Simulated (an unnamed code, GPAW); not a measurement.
# ZnCl2 (model structure) sheet: optical absorption

Wanted: the polarisability per area and the absorbance of a ZnCl2 (model structure) sheet. The structure is a model built here, which may or may not match a known phase. The cell is first relaxed with the unnamed code.

Main program and level: GPAW 26.7.0; DFT, PBE, plane-wave PAW (GPAW data sets), scalar-relativistic, RPA, optical limit.

Most raw output is cut from this account.

## Step 1: The starting structure

The cell holds 3 atoms: 1 Zn and 2 Cl. Its edges and angles: a = 3.638 Å, b = 3.638 Å, c = 29.221 Å, α = 90.0°, β = 90.0°, γ = 60.2°. All Cd replaced by Zn in a single layer of CdCl2. Vacuum lies along c. The height across the vacuum is the one that the program set for its solve, not the one typed.

## Step 2: Relaxation

The structure was built or cut out here, so it is relaxed before any spectrum is computed.

This step: DFT, PBE, plane-wave PAW, default files, scalar-relativistic, relaxation (unnamed code).

Input file input.yaml:

```yaml
crystal:
  lattice:
    - [3.63839515, 0.0, 0.0]
    - [1.80702624, 3.15763662, 0.0]
    - [0.0, 0.0, 18.87396684]
  atoms:
    - { symbol: Zn, position: [0.66717091, 0.66549302, 0.5] }
    - { symbol: Cl, position: [-5.0e-09, 5.0e-09, 0.57180388] }
    - { symbol: Cl, position: [0.334341825, 0.330986035, 0.42819612] }
  periodic: [true, true, false]
kpoints:
  mp_grid: { grid: [7, 7, 1] }
scf:
  occupations: { method: fermi_dirac, width: 0.05 }
hamiltonian:
  xc: pbe
output:
  forces: true
  stress: true
relax:
  f_tol: 0.02
  max_steps: 50
  cell: {}
```

On the command line:

```bash
> dft run input.yaml --threads 1 --pin off --max-ram 4096MiB --backend cpu --events-out ev --progress --plain --runs-dir out
```

Elapsed: 39 s, on 1 thread of Arm Neoverse V2, shared host; peak memory 0.52 GiB.

With the open boundary the program solves in a cell lengthened to 29.2 Å along the normal; volumes below are of that cell.

The steps of the relaxation:

```
step  energy less that of the first step (eV)  largest force component (eV/Å)  volume (Å³)
   1                                   0.0000                          0.0235       335.71
   2                                  -0.0040                          0.0380       331.75
   3                                   0.0035                          0.2612       326.59
   4                                  -0.0054                          0.0031       329.23
   5                                  -0.0056                          0.0016       328.17
  6*                                  -0.0051                          0.0016       328.17
```

Relaxation steps marked * repeat the geometry before them on a plane-wave basis chosen anew for their cell, so energy and pressure can jump there. Relaxation step 3 was tried and not accepted.

The run keeps the 2 symmetry operations that it works with, so distortions that break them were not tested.

```
cell as run  before  after  change
      a (Å)   3.638  3.601  -1.0 %
      b (Å)   3.638  3.599  -1.1 %
      γ (°)   60.22  60.05  -0.3 %
```

The atoms that moved most (Å, along periodic axes as changes of fractional coordinates times the final cell, across vacuum about the mean position):

```
atom      dx      dy      dz  length
 Cl2  -0.002  -0.004   0.013   0.013
 Cl3   0.002   0.004  -0.013   0.013
```

The relaxed structure:

```xyz
3
Lattice="3.6012 0.0047 0.0000 1.7926 3.1209 0.0000 0.0000 0.0000 29.2209" Properties=species:S:1:pos:R:3
Zn    3.5956    2.0800    9.4370
Cl   -0.0021   -0.0036   10.8048
Cl    1.7995    1.0382    8.0692
```

The relaxation ends with a largest force component of 0.0016 eV/Å.

## Step 3: Ground state

First the ground state: is it a metal or has it a gap?

This step: DFT, PBE, plane-wave PAW (GPAW data sets), scalar-relativistic, ground state (GPAW 26.7.0).

The cell differs from the one that the last finished run ended in (c 29.221 → 18.874 Å).

Input file gs.py:

```python
from ase import Atoms
from ase.dft.bandgap import bandgap
from gpaw import GPAW, PW, FermiDirac

atoms = Atoms(['Zn', 'Cl', 'Cl'],
              cell=[[3.601201716900, 0.004654572500, 0.000000000000],
                    [1.792593486400, 3.120863246700, 0.000000000000],
                    [0.000000000000, 0.000000000000, 18.873966840000]],
              scaled_positions=[[0.667170910000, 0.665493020000, 0.500000000000],
                                [0.999993801200, 0.998836060800, 0.572471428900],
                                [0.334348018800, 0.332149979200, 0.427528571100]],
              pbc=[True, True, False])
atoms.calc = GPAW(mode=PW(450), xc='PBE', kpts={'size': (7, 7, 1), 'gamma': True},
                  occupations=FermiDirac(0.05), maxiter=150, txt='gs.txt')
print('energy (eV)', atoms.get_potential_energy())
print('Fermi level (eV)', atoms.calc.get_fermi_level())
print('valence electrons', atoms.calc.get_number_of_electrons())
print('gap (eV)', bandgap(atoms.calc, output=None)[0])
print('direct gap (eV)', bandgap(atoms.calc, direct=True, output=None)[0])
atoms.calc.write('gs.gpw')
```

On the command line:

```bash
> OMP_NUM_THREADS=1 python gs.py
```

This step gave:

```
energy                 : -8.023 eV
Fermi energy           : -2.472 eV
gap on the k-mesh      : 4.468 eV
direct gap on the mesh : 4.477 eV
electrons              : 26
```

There is a gap, 4.47 eV on this mesh (points off the mesh can give less), so no carriers' term is needed.

## Step 4: Coarser mesh, 9×9×1

A change of the response mesh tests the sum over the zone.

This step: DFT, PBE, plane-wave PAW (GPAW data sets), scalar-relativistic, bands at fixed density (GPAW 26.7.0).

Input file nscf.py:

```python
from ase.dft.bandgap import bandgap
from gpaw import GPAW, FermiDirac

calc = GPAW('gs.gpw').fixed_density(kpts={'size': (9, 9, 1), 'gamma': True}, nbands=56, convergence={'bands': 50},
                                    occupations=FermiDirac(0.001), txt='nscf.txt')
print('gap (eV)', bandgap(calc, output=None)[0])
print('direct gap (eV)', bandgap(calc, direct=True, output=None)[0])
print('top band over the Fermi level (eV)', min(calc.get_eigenvalues(kpt=k)[49] for k in range(len(calc.get_ibz_k_points()))) - calc.get_fermi_level())
calc.write('full.gpw', mode='all')
```

On the command line:

```bash
> OMP_NUM_THREADS=1 python nscf.py
```

Read-outs, printed or worked out from the files:

| Quantity | Value |
| --- | --- |
| gap on the k-mesh | 4.467 eV |

## Step 5: Dielectric function on the coarser mesh, 9×9×1

The spectrum is a sum over the zone, so the mesh is the first thing to converge.

This step: DFT, PBE, plane-wave PAW (GPAW data sets), scalar-relativistic, RPA, optical limit (GPAW 26.7.0).

Input file df.py:

```python
from gpaw.response.df import DielectricFunction

df = DielectricFunction('full.gpw', frequencies={'type': 'nonlinear', 'domega0': 0.03, 'omega2': 8},
                        ecut=50,
                        eta=0.1,
                        nbands=50,
                        truncation='2D',
                        txt='df.txt')
for direction in ['x']:
    df.get_polarizability(xc='RPA', direction=direction, filename=f'df_{direction}.csv')
```

On the command line:

```bash
> OMP_NUM_THREADS=1 python df.py
```

Read-outs, printed or worked out from the files:

- static polarisability along x: 1.172 Å

Some rows of df_x.csv (energy; Re and Im without local fields; Re and Im with them):

```text
0.000000, 1.408655, -0.000000, 1.171839, 0.000000
0.460735, 1.413456, 0.002095, 1.175777, 0.001719
0.943989, 1.429102, 0.004419, 1.188617, 0.003628
1.451455, 1.458304, 0.007172, 1.212607, 0.005896
1.984998, 1.505534, 0.010691, 1.251483, 0.008811
2.546682, 1.578583, 0.015637, 1.311810, 0.012943
3.138794, 1.692469, 0.023558, 1.406409, 0.019647
3.763875, 1.882046, 0.039380, 1.565674, 0.033369
4.424758, 2.274563, 0.098594, 1.905324, 0.087652
5.124608, 2.689374, 0.497635, 2.198377, 0.469397
5.866977, 2.551635, 0.908497, 1.839131, 0.776523
6.655862, 1.821680, 2.371230, 1.453878, 1.892969
7.495775, 1.104931, 4.526692, 1.293787, 3.473433
8.391833, -0.783069, 1.329416, -1.082263, 1.202973
9.349861, -0.115085, 2.238318, -0.185271, 1.620255
10.376517, -0.526404, 2.414180, -0.046390, 1.710744
11.479449, -1.008595, 1.774699, -0.300551, 1.310432
12.667487, -0.966930, 1.099007, -0.552449, 0.984220
13.950874, -0.690156, 0.638762, -0.543976, 0.547432
15.341572, -0.777108, 0.590156, -0.444893, 0.500985
16.853625, -0.606762, 0.512180, -0.306729, 0.427175
```

The absorbance of the free sheet, E ∥ x has structure finer than the step of the table below, so its rows give means over 0.5 eV, whole bins alone (the curve runs from 0 to 18.5 eV). Peaks (eV: height): 6.33: 9.88, 6.99: 10.7, 7.55: 14.2, 8.03: 14.4, 9.28: 9.48, 10.31: 10.2, 11.33: 9.14.

Sum at mesh points, not converged in k; values under the direct gap are tails of Lorentzian lines. Absorbance of the free sheet, E ∥ x against photon energy; means over each step:

photon energy (eV), absorbance of the free sheet, E ∥ x (%) and a bar:
```
      0.5        0.0 
      1.0        0.0 
      1.5        0.0 
      2.0        0.0 
      2.5        0.0 
      3.0        0.0 
      3.5        0.1 
      4.0        0.1 
      4.5        0.4 #
      5.0        1.8 ####
      5.5        4.0 #########
      6.0        4.1 ##########
      6.5        8.6 ####################
      7.0        8.5 ####################
      7.5       11.1 ##########################
      8.0       12.7 ##############################
      8.5        5.6 #############
      9.0        6.7 ################
      9.5        7.7 ##################
     10.0        7.4 ##################
     10.5        9.6 #######################
     11.0        7.4 ##################
     11.5        8.8 #####################
     12.0        7.0 #################
     12.5        7.6 ##################
     13.0        7.0 ################
     13.5        7.2 #################
     14.0        5.0 ############
     14.5        6.0 ##############
     15.0        5.0 ############
     15.5        4.8 ###########
     16.0        4.1 ##########
     16.5        3.7 #########
     17.0        4.6 ###########
     17.5        3.8 #########
     18.0        3.3 ########
```

The Im polarisability per area, E ∥ x has structure finer than the step of the table below, so its rows give means over 1 eV, whole bins alone (the curve runs from 0 to 18.5 eV). Peaks (eV: height): 5.5: 1.45, 6.3: 2.73, 7.0: 2.72, 7.5: 3.47, 8.0: 3.33, 9.2: 1.78, 10.3: 1.73.

Sum at mesh points, not converged in k; values under the direct gap are tails of Lorentzian lines. The Im polarisability per area, E ∥ x by photon energy; means over each step:

photon energy (eV), Im polarisability per area, E ∥ x (Å) and a bar:
```
        1       0.00 
        2       0.01 
        3       0.02 
        4       0.05 #
        5       0.61 #######
        6       1.51 ##################
        7       2.20 ###########################
        8       2.46 ##############################
        9       1.23 ###############
       10       1.36 #################
       11       1.29 ################
       12       1.09 #############
       13       0.94 ###########
       14       0.67 ########
       15       0.59 #######
       16       0.43 #####
       17       0.41 #####
       18       0.30 ####
```

## Step 6: What came out

```json
{"static polarisability along x": "1.17 Å"}
```

What this shows: At this level (PBE, RPA) the ZnCl2 sheet has a static in-plane polarisability of 1.17 Å and absorbs 0.0 % of green light at normal incidence. On the mesh the gap is 4.47 eV and the least direct gap 4.48 eV. Excitons and phonon-assisted transitions are missing; PBE gaps are as a rule too small, which pulls the onset down and the polarisability up. The curves end at 19 eV, about where the summed bands run out. GPAW gives the polarisability directly, with the Coulomb interaction cut off across the sheet. In this version of GPAW the matrix elements of the optical limit are incomplete, which can lower ε − 1 by up to a tenth where first-row anions or d states rule, and shift it by more in d metals. The sum runs over mesh points 0.22 Å⁻¹ apart with no interpolation, so peaks are partly noise of the mesh and static values carry its error. Besides steps told in other documents, this task had 1 step that ran out of time; those not told in a step above aren't shown.

[Machine, clock and banner lines and Python warnings are left out of the logs.]

[Logs are printed without paths, hosts, clocks, repeated set-up lines and the standing remarks that a program may print on its own settings, such as how far it seeks lower states.]

[Hosts, paths, dates, database ids (printed as entryN), source tags and the programs' standing remarks are cut or masked in the printed files.]
